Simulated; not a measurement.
# Band gap of PPbS3 (P2_1/c) from density functionals to GW, part 2 of 2

Wanted: a ladder of band gaps for PPbS3 (P2_1/c), from density functionals to G0W0.

Density functionals, hybrids and G0W0, plane waves, PAW. Known limits of the many-body steps: finite bands, screening cutoff and k mesh; no spin-orbit coupling in G0W0; screening cutoff under 40 eV in some runs.

So far. Step 5 (PBE0 on the 4×2×2 mesh): Over mesh and listed points the gap is 3.671 eV, from k = (0.250, -0.500, -0.500) to k = (-0.500, 0.300, 0.000). The least direct gap found is 3.813 eV, at k = (-0.500, 0.350, 0.000). On the 4×2×2 mesh alone the same run gives 3.764 eV, so that mesh misses an edge of PBE0: 3.764 − 3.671 = +0.093 eV. PBE0 against HSE06: 3.671 − 3.004 = +0.667 eV, with the same mesh, files and cutoff, and both edges at the same k points.

In doubt: masses and optical values from hybrid runs of this build are listed as unsure (steps 7, 8), which bears on the screening that GW takes from such a start.

## 7. G0W0@HSE06, 2×2×2 mesh, 429 empty bands, screening to 54 eV

This step: G0W0 on HSE06, plane waves, PAW.

The input, input.yaml:

```yaml
crystal:
  lattice:
    - [6.7201288317, 0.0, 0.0]
    - [0.0, 7.54168117, 0.0]
    - [-6.4445218151, 0.0, 9.405765524]
  atoms:
    - { symbol: P, position: [0.37214592, 0.39146235, 0.93454498] }
    - { symbol: P, position: [0.37214592, 0.10853765, 0.43454498] }
    - { symbol: P, position: [0.62785408, 0.60853765, 0.06545502] }
    - { symbol: P, position: [0.62785408, 0.89146235, 0.56545502] }
    - { symbol: Pb, position: [0.28345885, 0.87921129, 0.74889523] }
    - { symbol: Pb, position: [0.71654115, 0.37921129, 0.75110477] }
    - { symbol: Pb, position: [0.71654115, 0.12078871, 0.25110477] }
    - { symbol: Pb, position: [0.28345885, 0.62078871, 0.24889523] }
    - { symbol: S, position: [0.77680233, 0.80977658, 0.46243223] }
    - { symbol: S, position: [0.41051231, 0.79992893, 0.05934958] }
    - { symbol: S, position: [0.41051231, 0.70007107, 0.55934958] }
    - { symbol: S, position: [0.22319767, 0.30977658, 0.03756777] }
    - { symbol: S, position: [0.1348319, 0.49586517, 0.74069272] }
    - { symbol: S, position: [0.1348319, 0.00413483, 0.24069272] }
    - { symbol: S, position: [0.58948769, 0.20007107, 0.94065042] }
    - { symbol: S, position: [0.22319767, 0.19022342, 0.53756777] }
    - { symbol: S, position: [0.8651681, 0.50413483, 0.25930728] }
    - { symbol: S, position: [0.58948769, 0.29992893, 0.44065042] }
    - { symbol: S, position: [0.8651681, 0.99586517, 0.75930728] }
    - { symbol: S, position: [0.77680233, 0.69022342, 0.96243223] }
kpoints:
  mp_grid: { grid: [2, 2, 2] }
hamiltonian:
  xc: hse06
scf:
  occupations: { method: fixed }
gw:
  n_empty_bands: 429
  ecut_chi: 54
  qp_bands: [v4, c4]
  qp_kpoints: band_edges
  screening: { model: contour_deformation }
```

The run is started by

```sh
dft run input.yaml --threads 24 --pin off --max-ram 82944MiB --backend cuda --events-out ev --progress --plain --runs-dir out --devices 1 --max-vram 78GiB
```

Numbers of over 12 decimals in the logs are rounded to 6 here.

The program printed:

```text
GPUs: using 1 of 1 available (devices: 1).
[...]
Crystal: 20 atoms, lattice volume = 476.694 Å³
Basis set: ecut = 420 eV, 9317 PW (Γ)
Bands: 94, of which v1, the nominal top of the filled ones, is band 74 counted from 1 (73 counted from 0)
Symmetry: 4 space group operations
[...]
k-points: 8
[...]
1    75      8.7213    -8.2199    -3.3555   -12.0555  0.8082     9.2040     9.2015  root
     1    76      8.7213    -8.2199    -3.3555   -12.0555  0.8082     9.2040     9.2015  root
     1    77      8.9548    -8.5171    -3.4335   -12.4459  0.8059     9.4528     9.4501  root
[...]
7    75      8.7598    -8.4120    -3.2783   -12.1384  0.8079     9.2102     9.2080  root
     7    76      8.7598    -8.4120    -3.2783   -12.1384  0.8079     9.2102     9.2080  root
     7    77      9.1457    -7.8649    -3.4288   -11.7269  0.8067     9.5811     9.5789  root
     7    78      9.1457    -7.8649    -3.4288   -11.7269  0.8067     9.5811     9.5789  root
```

It took 37 s on 1 × NVIDIA GB200 (shared by 2 runs) with 24 threads of Arm Neoverse V2, shared host; peak memory 3.1 GiB; 2.8 min of CPU time.

Numbers from this step:

| Quantity | Value |
| --- | --- |
| bands summed | 503 |
| RPA ε∞ on this mesh (eigenvalues) | 5.618, 5.833, 5.948 |
| plane waves in the screening matrix | 423 |
| G0W0 gap over the corrected points | 3.425 eV |
| k of the valence top | 0, -0.5, 0 |
| k of the conduction bottom | -0.5, 0, 0 |
| starting gap on the mesh | 3.165 eV |
| Z at the valence top | 0.7857 |
| Z at the conduction bottom | 0.8110 |
| least direct G0W0 gap over the corrected points | 3.462 eV |

Over all 8 irreducible mesh points the G0W0 gap is 3.425 eV, from k = (0.000, -0.500, 0.000) to k = (-0.500, 0.000, 0.000). The HSE06 gap of this run on the mesh is 3.165 eV. The two states that bound the G0W0 gap lie that far apart at the start, so the correction of the gap is 3.425 − 3.165 = +0.260 eV. G0W0@HSE06 against G0W0@LDA with 503 bands (a further run, in the table below): 3.425 − 3.036 = +0.389 eV, with the same mesh, files and cutoffs, and both edges at the same k points.

## 8. G0W0@PBE0, 2×2×2 mesh, 429 empty bands, screening to 54 eV

This step: G0W0 on PBE0, plane waves, PAW.

Changes to input.yaml since step 7:

```diff
@@ -29,3 +29,3 @@
 hamiltonian:
-  xc: hse06
+  xc: pbe0
 scf:
```

The program printed:

```text
GPUs: using 1 of 1 available (devices: 1).
[...]
Crystal: 20 atoms, lattice volume = 476.694 Å³
Basis set: ecut = 420 eV, 9317 PW (Γ)
Bands: 94, of which v1, the nominal top of the filled ones, is band 74 counted from 1 (73 counted from 0)
Symmetry: 4 space group operations
[...]
k-points: 8
[...]
1    75      9.0550    -8.1941    -3.2569   -11.6995  0.8213     9.3040     9.3034  root
     1    76      9.0550    -8.1941    -3.2569   -11.6995  0.8213     9.3040     9.3034  root
     1    77      9.2927    -8.4875    -3.3291   -12.0794  0.8192     9.5561     9.5555  root
[...]
7    75      9.0900    -8.3656    -3.1834   -11.7638  0.8213     9.3052     9.3048  root
     7    76      9.0900    -8.3656    -3.1834   -11.7638  0.8213     9.3052     9.3048  root
     7    77      9.4839    -7.8342    -3.3245   -11.3574  0.8202     9.6830     9.6826  root
     7    78      9.4839    -7.8342    -3.3245   -11.3574  0.8202     9.6830     9.6826  root
```

The job ended after 46 s (1 × NVIDIA GB200 (shared by 2 runs) with 24 threads; peak memory 3 GiB).

This step gave:

```yaml
bands_summed: 503
rpa_eps_infinity_on_this_mesh_eigenvalues: 5.088, 5.269, 5.368
plane_waves_in_the_screening_matrix: 423
g0w0_gap_over_the_corrected_points: 3.610 eV
k_of_the_valence_top: 0, -0.5, 0
k_of_the_conduction_bottom: -0.5, 0, 0
starting_gap_on_the_mesh: 3.847 eV
z_at_the_valence_top: 0.8006
z_at_the_conduction_bottom: 0.8241
least_direct_g0w0_gap_over_the_corrected_points: 3.646 eV
```

Over all 8 irreducible mesh points the G0W0 gap is 3.610 eV, from k = (0.000, -0.500, 0.000) to k = (-0.500, 0.000, 0.000). The PBE0 gap of this run on the mesh is 3.847 eV. The two states that bound the G0W0 gap lie that far apart at the start, so the correction of the gap is 3.610 − 3.847 = −0.237 eV. G0W0@PBE0 against G0W0@HSE06 with 503 bands: 3.610 − 3.425 = +0.185 eV, with the same mesh, files and cutoffs, and both edges at the same k points. The program's warnings for this run: coarse exchange mesh.

## 9. All levels together

Each gap is the least one over the points named; times are wall times on shared hosts, not benchmarks. A G0W0 time includes the run's own self-consistent start. Runs with listed points see these and the mesh alone, so an edge that moves elsewhere is missed. Rows marked * are further runs, not shown as steps, whose inputs differ from the G0W0 step on the same start in the columns given; solver thresholds can differ too.

```csv
level,mesh,"files, cutoff","bands summed, screening",points,gap (eV),valence top,conduction bottom,least direct gap (eV),time
LDA,4×4×4,"soft_2 PAW, 420 eV",-,mesh and path,2.071,"(-0.150, 0.000, 0.150)","(-0.500, 0.300, 0.000)",2.219,3.9 s
LDA+SOC,4×4×4,"soft_2 PAW, 420 eV",-,mesh and listed points,1.813,"(-0.150, 0.000, 0.150)","(-0.500, 0.000, 0.250)",1.930,4.5 s
HSE06,4×2×2,"soft_2 PAW, 420 eV",-,mesh and listed points,3.004,"(0.250, -0.500, -0.500)","(-0.500, 0.300, 0.000)",3.146,23 s
PBE0,4×2×2,"soft_2 PAW, 420 eV",-,mesh and listed points,3.671,"(0.250, -0.500, -0.500)","(-0.500, 0.300, 0.000)",3.813,23 s
G0W0@LDA*,2×2×2,"soft_2 PAW, 420 eV","225, 27 eV",all 8 irreducible mesh points,3.028,"(0.000, -0.500, 0.000)","(-0.500, -0.500, 0.000)",3.050,4.8 s
G0W0@LDA*,2×2×2,"soft_2 PAW, 420 eV","503, 54 eV",all 8 irreducible mesh points,3.036,"(0.000, -0.500, 0.000)","(-0.500, 0.000, 0.000)",3.064,6.7 s
G0W0@LDA,2×2×2,"soft_2 PAW, 420 eV","998, 90 eV",all 8 irreducible mesh points,3.089,"(0.000, -0.500, 0.000)","(-0.500, 0.000, 0.000)",3.122,16 s
G0W0@HSE06,2×2×2,"soft_2 PAW, 420 eV","503, 54 eV",all 8 irreducible mesh points,3.425,"(0.000, -0.500, 0.000)","(-0.500, 0.000, 0.000)",3.462,37 s
G0W0@PBE0,2×2×2,"soft_2 PAW, 420 eV","503, 54 eV",all 8 irreducible mesh points,3.610,"(0.000, -0.500, 0.000)","(-0.500, 0.000, 0.000)",3.646,46 s
```

## 10. Results

```yaml
lda_over_mesh_and_path: 2.071 eV
lda_soc_over_mesh_and_listed_points: 1.813 eV
hse06_over_mesh_and_listed_points: 3.004 eV
pbe0_over_mesh_and_listed_points: 3.671 eV
g0w0_lda_998_bands_2x2x2_over_all_8_irreducible_mesh_points: 3.089 eV
g0w0_hse06_over_all_8_irreducible_mesh_points: 3.425 eV
g0w0_pbe0_over_all_8_irreducible_mesh_points: 3.610 eV
known_limits: finite bands, screening cutoff and k mesh; no spin-orbit coupling in G0W0; screening cutoff under 40 eV in some runs
```

In words: The rows run from 1.813 eV (LDA+SOC) to 3.671 eV (PBE0). They differ in mesh, bands and screening cutoff of G0W0 and the points over which the gap was sought as well as in level, so only pairs that share these are like for like. PBE0 against HSE06: 3.671 − 3.004 = +0.667 eV, with the same mesh, files and cutoff, and both edges at the same k points. G0W0@HSE06 against G0W0@LDA with 503 bands: 3.425 − 3.036 = +0.389 eV, with the same mesh, files and cutoffs, and both edges at the same k points. G0W0@PBE0 against G0W0@HSE06 with 503 bands: 3.610 − 3.425 = +0.185 eV, with the same mesh, files and cutoffs, and both edges at the same k points. G0W0@LDA (998 bands, 2×2×2) moves the gap of its own start on the mesh by 3.089 − 2.249 = +0.840 eV, between the same two levels. Over mesh and path, LDA puts the valence top at k = (-0.150, 0.000, 0.150) and conduction bottom at k = (-0.500, 0.300, 0.000), where no G0W0 correction was computed. The G0W0 gap over the whole zone is therefore not known from this run; at its settings it can only be equal to or under the 3.089 eV found, and no correction is carried over from another point. For the start itself the gap is 2.071 eV over mesh and path and 2.249 eV on the mesh of the G0W0 run, in runs that differ in mesh (4×4×4 and 2×2×2). G0W0@HSE06 moves the gap of its own start on the mesh by 3.425 − 3.165 = +0.260 eV, between the same two levels. Over mesh and listed points, HSE06 puts the valence top at k = (0.250, -0.500, -0.500) and conduction bottom at k = (-0.500, 0.300, 0.000), where no G0W0 correction was computed. The G0W0 gap over the whole zone is therefore not known from this run; at its settings it can only be equal to or under the 3.425 eV found, and no correction is carried over from another point. For the start itself the gap is 3.004 eV over mesh and listed points and 3.165 eV on the mesh of the G0W0 run, in runs that differ in mesh (4×2×2 and 2×2×2). G0W0@PBE0 moves the gap of its own start on the mesh by 3.610 − 3.847 = −0.237 eV, between the same two levels. Over mesh and listed points, PBE0 puts the valence top at k = (0.250, -0.500, -0.500) and conduction bottom at k = (-0.500, 0.300, 0.000), where no G0W0 correction was computed. The G0W0 gap over the whole zone is therefore not known from this run; at its settings it can only be equal to or under the 3.610 eV found, and no correction is carried over from another point. For the start itself the gap is 3.671 eV over mesh and listed points and 3.847 eV on the mesh of the G0W0 run, in runs that differ in mesh (4×2×2 and 2×2×2). What spin-orbit coupling does to the G0W0 levels was not computed, so no sum with the G0W0 gap is formed. For G0W0@LDA: from 225 bands and 27 eV to 998 bands and 90 eV the gap moves by 3.089 − 3.028 = +0.061 eV (rung by rung 3.028, 3.036, 3.089 eV); bands and screening cutoff rise together, so their parts are not told apart. The states that bound the gap change along the series, so no limit is drawn and it is not known. The other G0W0 rows are shown at one basis each (503 bands), so their distance from the limit is not known here. For G0W0@PBE0: the program's warnings for this run: coarse exchange mesh. The G0W0 runs are scalar-relativistic. No pair of G0W0 runs that differ in the mesh alone is shown (2×2×2 is a supercell whose nearest images lie 13 Å apart), so the error from the mesh is not known here. G0W0@LDA runs of this series with other atomic data on the same mesh, not shown as steps, give 3.029 eV (hard PAW, 600 eV, 519 bands, screening to 54 eV; the table's row with the same empty bands and screening cutoff has 3.036 eV); where bands and cutoffs differ too, the part of the files is not isolated. A screening cutoff under 40 eV is crude: G0W0@LDA with 225 bands at 27 eV.

[Paths, hosts, dates, memory and timing lines, banners, echoed tables and standing remarks are left out of the program output.]

[Logs are printed without paths, hosts, clocks, repeated set-up lines and the standing remarks that a program may print on its own settings, such as how far it seeks lower states.]

[Runs of the session that timed out or met a known fault of the program may be left out.]

[Cells called generated may have been cut or substituted from an entry of the Crystallography Open Database or the Materials Project.]

[Hosts, paths, dates, database ids (printed as entryN), source tags and the programs' standing remarks are cut or masked in the printed files.]

[Where an RPA ε∞ is given, it is that of the G0W0 mesh and is not shown converged in it. Names of k-points follow the symmetry that the program found, which can be lower than the space group named. Band edges on a path are those of the sampled points; other points can move an edge, and change direct to indirect where valleys lie close.]

[Hybrid gaps are those of their k-mesh and are not shown converged in it.]
